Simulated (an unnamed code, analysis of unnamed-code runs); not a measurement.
# A hop of P in CdP2 (Pna2_1), charge 0

Wanted: path and barrier of a jump of P in CdP2 (Pna2_1) at charge 0. The case: P_i by the interstitialcy path, in a cell of 72 host atoms with 1 P put in.

Program: the unnamed code. Level of theory: plane-wave PAW DFT, PBEsol; nudged elastic band between two relaxed defect structures. Results are calculated unless marked as measured.

## Step 1: Starting point

The cell holds 73 atoms: 24 Cd and 49 P. Its edges and angles: a = 11.234 Å, b = 11.234 Å, c = 15.470 Å, α = 90.0°, β = 90.0°, γ = 122.7°. It derives from CdP2 (space group Pna2_1). Nearest the centre at fractional (0.016, 0.095, 0.228): P13 at 1.29 Å, P73 at 1.30 Å, P19 at 2.14 Å, Cd6 at 2.37 Å, Cd7 at 2.57 Å, Cd30 at 2.99 Å, P40 at 3.05 Å, P22 at 3.42 Å.

The cell's shortest repeat is 10.8 Å.

## Step 2: Relaxation of the start point, charge 0

A barrier is counted from a minimum, so both ends are relaxed first. Small random displacements break the symmetry of the ideal sites, so that the defect can distort if it gains by it. The cell holds an odd number of electrons, so the run is spin-polarised with the moment held at 1 μB.

Input file q0_M1.start/input.yaml:

```yaml
crystal:
  lattice:
    - [9.85872905, 5.38505584, 0.0]
    - [-9.85872905, 5.38505584, 0.0]
    - [0.0, 0.0, 15.46973576]
  atoms:
    - { symbol: Cd, position: [0.37345677, 0.02584606, 0.08246477] }
    - { symbol: Cd, position: [0.87345677, 0.52584606, 0.08246477] }
    - { symbol: Cd, position: [0.12654323, 0.47415394, 0.24913144] }
    - { symbol: Cd, position: [0.62654323, 0.97415394, 0.24913144] }
    - { symbol: Cd, position: [0.47415394, 0.62654323, 0.08246477] }
    - { symbol: Cd, position: [0.97415394, 0.12654323, 0.08246477] }
    - { symbol: Cd, position: [0.02584606, 0.87345677, 0.24913144] }
    - { symbol: Cd, position: [0.52584606, 0.37345677, 0.24913144] }
    - { symbol: P, position: [0.36766131, 0.86131821, 0.19911451] }
    - { symbol: P, position: [0.86766131, 0.36131821, 0.19911451] }
    - { symbol: P, position: [0.13233869, 0.63868179, 0.03244785] }
    - { symbol: P, position: [0.63233869, 0.13868179, 0.03244785] }
    - { symbol: P, position: [0.13868179, 0.13233869, 0.19911451] }
    - { symbol: P, position: [0.63868179, 0.63233869, 0.19911451] }
    - { symbol: P, position: [0.36131821, 0.36766131, 0.03244785] }
    - { symbol: P, position: [0.86131821, 0.86766131, 0.03244785] }
    - { symbol: P, position: [0.34095011, 0.21968677, 0.13418772] }
    - { symbol: P, position: [0.84095011, 0.71968677, 0.13418772] }
    - { symbol: P, position: [0.15904989, 0.28031323, 0.30085438] }
    - { symbol: P, position: [0.65904989, 0.78031323, 0.30085438] }
    - { symbol: P, position: [0.28031323, 0.65904989, 0.13418772] }
    - { symbol: P, position: [0.78031323, 0.15904989, 0.13418772] }
    - { symbol: P, position: [0.21968677, 0.84095011, 0.30085438] }
    - { symbol: P, position: [0.71968677, 0.34095011, 0.30085438] }
    - { symbol: Cd, position: [0.37345677, 0.02584606, 0.4157981] }
    - { symbol: Cd, position: [0.87345677, 0.52584606, 0.4157981] }
    - { symbol: Cd, position: [0.12654323, 0.47415394, 0.58246477] }
    - { symbol: Cd, position: [0.62654323, 0.97415394, 0.58246477] }
    - { symbol: Cd, position: [0.47415394, 0.62654323, 0.4157981] }
    - { symbol: Cd, position: [0.97415394, 0.12654323, 0.4157981] }
    - { symbol: Cd, position: [0.02584606, 0.87345677, 0.58246477] }
    - { symbol: Cd, position: [0.52584606, 0.37345677, 0.58246477] }
    - { symbol: P, position: [0.36766131, 0.86131821, 0.53244785] }
    - { symbol: P, position: [0.86766131, 0.36131821, 0.53244785] }
    - { symbol: P, position: [0.13233869, 0.63868179, 0.36578118] }
    - { symbol: P, position: [0.63233869, 0.13868179, 0.36578118] }
    - { symbol: P, position: [0.13868179, 0.13233869, 0.53244785] }
    - { symbol: P, position: [0.63868179, 0.63233869, 0.53244785] }
    - { symbol: P, position: [0.36131821, 0.36766131, 0.36578118] }
    - { symbol: P, position: [0.86131821, 0.86766131, 0.36578118] }
    - { symbol: P, position: [0.34095011, 0.21968677, 0.46752105] }
    - { symbol: P, position: [0.84095011, 0.71968677, 0.46752105] }
    - { symbol: P, position: [0.15904989, 0.28031323, 0.63418772] }
    - { symbol: P, position: [0.65904989, 0.78031323, 0.63418772] }
    - { symbol: P, position: [0.28031323, 0.65904989, 0.46752105] }
    - { symbol: P, position: [0.78031323, 0.15904989, 0.46752105] }
    - { symbol: P, position: [0.21968677, 0.84095011, 0.63418772] }
    - { symbol: P, position: [0.71968677, 0.34095011, 0.63418772] }
    - { symbol: Cd, position: [0.37345677, 0.02584606, 0.74913144] }
    - { symbol: Cd, position: [0.87345677, 0.52584606, 0.74913144] }
    - { symbol: Cd, position: [0.12654323, 0.47415394, 0.9157981] }
    - { symbol: Cd, position: [0.62654323, 0.97415394, 0.9157981] }
    - { symbol: Cd, position: [0.47415394, 0.62654323, 0.74913144] }
    - { symbol: Cd, position: [0.97415394, 0.12654323, 0.74913144] }
    - { symbol: Cd, position: [0.02584606, 0.87345677, 0.9157981] }
    - { symbol: Cd, position: [0.52584606, 0.37345677, 0.9157981] }
    - { symbol: P, position: [0.36766131, 0.86131821, 0.86578118] }
    - { symbol: P, position: [0.86766131, 0.36131821, 0.86578118] }
    - { symbol: P, position: [0.13233869, 0.63868179, 0.69911451] }
    - { symbol: P, position: [0.63233869, 0.13868179, 0.69911451] }
    - { symbol: P, position: [0.13868179, 0.13233869, 0.86578118] }
    - { symbol: P, position: [0.63868179, 0.63233869, 0.86578118] }
    - { symbol: P, position: [0.36131821, 0.36766131, 0.69911451] }
    - { symbol: P, position: [0.86131821, 0.86766131, 0.69911451] }
    - { symbol: P, position: [0.34095011, 0.21968677, 0.80085438] }
    - { symbol: P, position: [0.84095011, 0.71968677, 0.80085438] }
    - { symbol: P, position: [0.15904989, 0.28031323, 0.96752105] }
    - { symbol: P, position: [0.65904989, 0.78031323, 0.96752105] }
    - { symbol: P, position: [0.28031323, 0.65904989, 0.80085438] }
    - { symbol: P, position: [0.78031323, 0.15904989, 0.80085438] }
    - { symbol: P, position: [0.21968677, 0.84095011, 0.96752105] }
    - { symbol: P, position: [0.71968677, 0.34095011, 0.96752105] }
    - { symbol: P, position: [0.891448, 0.056643, 0.256753] }
basis:
  ecutwfc: 420
  xc_grid: 2
hamiltonian:
  xc: pbesol
kpoints:
  mp_grid: { grid: [1, 1, 1], shift: [0.25, 0.25, 0.25] }
magnetization:
  spin_polarized: true
  initial_magnetization: 1
  spin_locking: { lock_magnetization: hard }
scf:
  occupations: { method: fixed }
  max_iter: 150
output:
  forces: true
relax:
  f_tol: 0.02
  max_steps: 70
  random_displacement: { amplitude: 0.03, seed: 1992 }
```

The run is started by

```bash
$ dft run input.yaml --threads 32 --pin off --max-ram 84787MiB --backend cuda --events-out ev --progress --plain --runs-dir out --max-vram 78GiB
```

Numbers of over 12 decimals in the logs are rounded to 6 here.

The log of the run:

```text
[...]
Engine: dft, aarch64-unknown-linux-gnu
[...]
Pseudopotential: Cd, paw, valence charge 20, recommended cutoff 420 eV (normal), Cd.paw
Pseudopotential: P, paw, valence charge 5, recommended cutoff 420 eV (normal), P.paw
Functional definition: PBEsol
[...]
Crystal: 73 atoms, lattice volume = 1642.571 Å³
Basis set: ecut = 420 eV, 32099 PW (Γ), exchange–correlation on 160×160×216 points (8 copies of the dense FFT grid, shifted against one another)
Bands: 436, of which v1, the nominal top of the filled ones, is band 363 counted from 1 (362 counted from 0)
[...]
k-points: 1
[...]
Functional: x = pbesol(κ = 0.804, μ = 0.123457), c = pbesol(β = 0.046)
[...]
SCF iter   9: F=-232684.920009 eV  HF=-232684.920009 eV  |F-HF|=7.19e-8  |Δ(HF+E_count)|=   6.24e-6  Δρ=6.01e-6 (↑5.95e-6 ↓6.01e-6)  dr2=2.32e-6  dr2_m=4.50e-8  M=1.000 μB ∫|m|=1.102 μB  ethr=1.38e-9  [...]
SCF 1 converged in 9 iterations: F = -232684.920009 eV  dr2 = 2.32e-6
[...]
relax step   1: F+E_penalty+E_count = -232684.92000865 eV  Δ(F+E_penalty+E_count) = +0.000e0 eV  max|allowed force component| = 8.879e-1 eV/Å  Δτ_max = 0.0000 Å  (9 SCF iters, dr2 threshold 1.00e-5 eV [...]
[...]
spin=Collinear: Resta preconditioning applied to the charge; magnetization (m = ρ↑ − ρ↓) channel mixes plain (no charge-response kernel on spin).
[...]
relax step   2: F+E_penalty+E_count = -232685.55642977 eV  Δ(F+E_penalty+E_count) = -6.364e-1 eV  max|allowed force component| = 5.530e-1 eV/Å  Δτ_max = 0.1171 Å  (6 SCF iters, dr2 threshold 4.93e-5 e [...]
[...]
SCF 9 converged in 5 iterations: F = -232686.467424 eV  dr2 = 7.87e-7
[...]
SCF 10 converged in 7 iterations: F = -232686.465299 eV  dr2 = 2.96e-8
[...]
SCF 11 converged in 6 iterations: F = -232686.467916 eV  dr2 = 9.36e-8
[...]
SCF converged after 6 iterations
[...]
```

Elapsed: 14 s, on 1 × NVIDIA GB200 with 32 threads of Arm Neoverse V2, shared host; peak memory 1.6 GiB.

The steps of the relaxation:

| step | energy less that of the first step (eV) | largest force component (eV/Å) |
| --- | --- | --- |
| 1 | 0.0000 | 0.8879 |
| 3 | -0.9185 | 0.8032 |
| 5 | -1.3110 | 0.8217 |
| 7 | -1.5355 | 0.2441 |
| 9 | -1.5474 | 0.0231 |
| 11 | -1.5479 | 0.0064 |

The atoms that moved most (Å, from the sites as typed, ahead of the random displacement, the mean shift of all atoms taken out):

| atom | dx | dy | dz | length |
| --- | --- | --- | --- | --- |
| P73 | 0.094 | -0.890 | 0.071 | 0.898 |
| P40 | 0.520 | -0.106 | 0.215 | 0.573 |
| P20 | 0.440 | 0.000 | 0.167 | 0.471 |
| P42 | 0.241 | -0.078 | 0.383 | 0.460 |
| Cd4 | -0.385 | 0.060 | -0.038 | 0.391 |
| Cd30 | 0.048 | -0.176 | -0.170 | 0.249 |
| P22 | -0.181 | 0.056 | -0.086 | 0.208 |
| Cd31 | -0.018 | 0.104 | 0.173 | 0.203 |

Neighbours of P73 at the end:

| atom | distance (Å) |
| --- | --- |
| P20 | 2.152 |
| Cd4 | 2.466 |
| Cd30 | 2.700 |
| P40 | 2.734 |
| Cd7 | 3.156 |
| Cd6 | 3.231 |
| P13 | 3.268 |
| P22 | 3.269 |

Among the atoms that came to bonding distance: P20–P73 2.15 Å (from 2.86).

This step gave:

| Quantity | Value |
| --- | --- |
| free energy | -232686.4679 eV |
| total moment | 1 μB |
| integral of the absolute spin density | 1.102 μB |
| spin contamination | 0.002759 |
| r.m.s. move of the farther half of the atoms | 0.07503 Å |
| largest move from the ideal geometry of this structure, a common shift of the far atoms taken out | 0.9160 Å |

The relaxation gained 1.548 eV and ended with a largest force component of 0.0064 eV/Å.

## Step 3: Relaxation of the end point, charge 0

The end point is relaxed in the same cell and settings, so that the two energies compare. Atoms more than 3.2 Å from the middle of the hop start where the first relaxation left them, the nearer ones on or close to their ideal places, with small random displacements.

Input file q0_M1.end/input.yaml:

```yaml
crystal:
  lattice:
    - [9.85872905, 5.38505584, 0.0]
    - [-9.85872905, 5.38505584, 0.0]
    - [0.0, 0.0, 15.46973576]
  atoms:
    - { symbol: Cd, position: [0.37192955, 0.02787741, 0.07792792] }
    - { symbol: Cd, position: [0.87636846, 0.53183648, 0.07698208] }
    - { symbol: Cd, position: [0.12397319, 0.47031936, 0.24749388] }
[... 2 atom lines left out ...]
    - { symbol: Cd, position: [0.97415394, 0.12654323, 0.08246477] }
    - { symbol: Cd, position: [0.02584606, 0.87345677, 0.24913144] }
[... 5 atom lines left out ...]
    - { symbol: P, position: [0.1086, -0.0566, 0.0901] }
[... 2 atom lines left out ...]
    - { symbol: P, position: [0.86196035, 0.87240842, 0.03081442] }
    - { symbol: P, position: [0.34383584, 0.2227016, 0.13215969] }
    - { symbol: P, position: [0.84612368, 0.72415793, 0.13054883] }
    - { symbol: P, position: [0.15904989, 0.28031323, 0.30085438] }
[... 2 atom lines left out ...]
    - { symbol: P, position: [0.77496416, 0.17178758, 0.12849576] }
[... 7 atom lines left out ...]
    - { symbol: Cd, position: [0.97415394, 0.12654323, 0.4157981] }
[... 9 atom lines left out ...]
    - { symbol: P, position: [0.86131821, 0.86766131, 0.36578118] }
[... 32 atom lines left out ...]
    - { symbol: P, position: [1.140488, 0.134018, 0.199374] }
basis:
  ecutwfc: 420
  xc_grid: 2
hamiltonian:
  xc: pbesol
kpoints:
  mp_grid: { grid: [1, 1, 1], shift: [0.25, 0.25, 0.25] }
magnetization:
  spin_polarized: true
  initial_magnetization: 1
  spin_locking: { lock_magnetization: hard }
scf:
  occupations: { method: fixed }
  max_iter: 150
output:
  forces: true
relax:
  f_tol: 0.02
  max_steps: 70
  random_displacement: { amplitude: 0.01, seed: 1992 }
```

The log of the run:

```text
[... repeated set-up lines and file paths are left out, and long positions are rounded to six places ...]
[...]
Crystal: 73 atoms, lattice volume = 1642.571 Å³
Basis set: ecut = 420 eV, 32099 PW (Γ), exchange–correlation on 160×160×216 points (8 copies of the dense FFT grid, shifted against one another)
Bands: 436, of which v1, the nominal top of the filled ones, is band 363 counted from 1 (362 counted from 0)
[...]
k-points: 1
[...]
SCF 1 converged in 9 iterations: F = -232683.195915 eV  dr2 = 3.22e-6
[...]
relax step   1: F+E_penalty+E_count = -232683.19591460 eV  Δ(F+E_penalty+E_count) = +0.000e0 eV  max|allowed force component| = 3.323e0 eV/Å  Δτ_max = 0.0000 Å  (9 SCF iters, dr2 threshold 1.00e-5 eV, [...]
[...]
relax step   9: F+E_penalty+E_count = -232686.43990603 eV  Δ(F+E_penalty+E_count) = -8.689e-3 eV  max|allowed force component| = 2.309e-1 eV/Å  Δτ_max = 0.0553 Å  (4 SCF iters, dr2 threshold 5.00e-5 e [...]
[...]
relax step  13: F+E_penalty+E_count = -232686.44796700 eV  Δ(F+E_penalty+E_count) = -2.459e-8 eV  max|allowed force component| = 1.072e-2 eV/Å  Δτ_max = 0.0000 Å  (3 SCF iters, accepted)
[...]
```

Elapsed: 13 s, on 1 × NVIDIA GB200 with 32 threads; peak memory 1.7 GiB; 42 s of CPU time.

The steps of the relaxation:

| step | energy less that of the first step (eV) | largest force component (eV/Å) |
| --- | --- | --- |
| 1 | 0.0000 | 3.3232 |
| 3 | -2.1699 | 1.0815 |
| 5 | -2.9010 | 0.6285 |
| 7 | -3.2009 | 0.2518 |
| 9 | -3.2440 | 0.2309 |
| 11 | -3.2504 | 0.0577 |
| 13 | -3.2521 | 0.0107 |

The atoms that moved most (Å, from the sites as typed, ahead of the random displacement):

| atom | dx | dy | dz | length |
| --- | --- | --- | --- | --- |
| P13 | -0.100 | 0.904 | 0.078 | 0.913 |
| P73 | -0.528 | 0.089 | 0.215 | 0.577 |
| P17 | -0.455 | -0.024 | 0.199 | 0.497 |
| P42 | -0.232 | 0.121 | -0.394 | 0.473 |
| P19 | -0.251 | 0.080 | 0.388 | 0.469 |
| Cd4 | 0.435 | -0.024 | 0.041 | 0.437 |
| P20 | -0.398 | 0.054 | -0.164 | 0.434 |
| Cd1 | 0.414 | -0.062 | 0.028 | 0.420 |

Neighbours of P73 at the end:

| atom | distance (Å) |
| --- | --- |
| P17 | 2.166 |
| P19 | 2.185 |
| Cd6 | 2.592 |
| P13 | 2.731 |
| Cd7 | 2.744 |
| P39 | 3.475 |
| Cd3 | 3.544 |
| Cd30 | 3.642 |

Among the atoms that came to bonding distance: P40–P42 2.22 Å (from 2.66); P13–P17 2.15 Å (from 2.88).

Numbers from this step:

* free energy: -232686.4480 eV
* total moment: 1 μB
* integral of the absolute spin density: 1.105 μB
* spin contamination: 0.002780
* r.m.s. move of the farther half of the atoms: 0.06360 Å
* largest move from the ideal geometry of this structure, a common shift of the far atoms taken out: 0.9340 Å

The relaxation gained 3.252 eV and ended with a largest force component of 0.011 eV/Å. The end lies 0.020 eV above the start.

[end of part 1 of 3]

[Logs are printed without paths, hosts, clocks, repeated set-up lines and the standing remarks that a program may print on its own settings, such as how far it seeks lower states.]

[Hosts, paths, dates, database ids (printed as entryN), source tags and the programs' standing remarks are cut or masked in the printed files.]
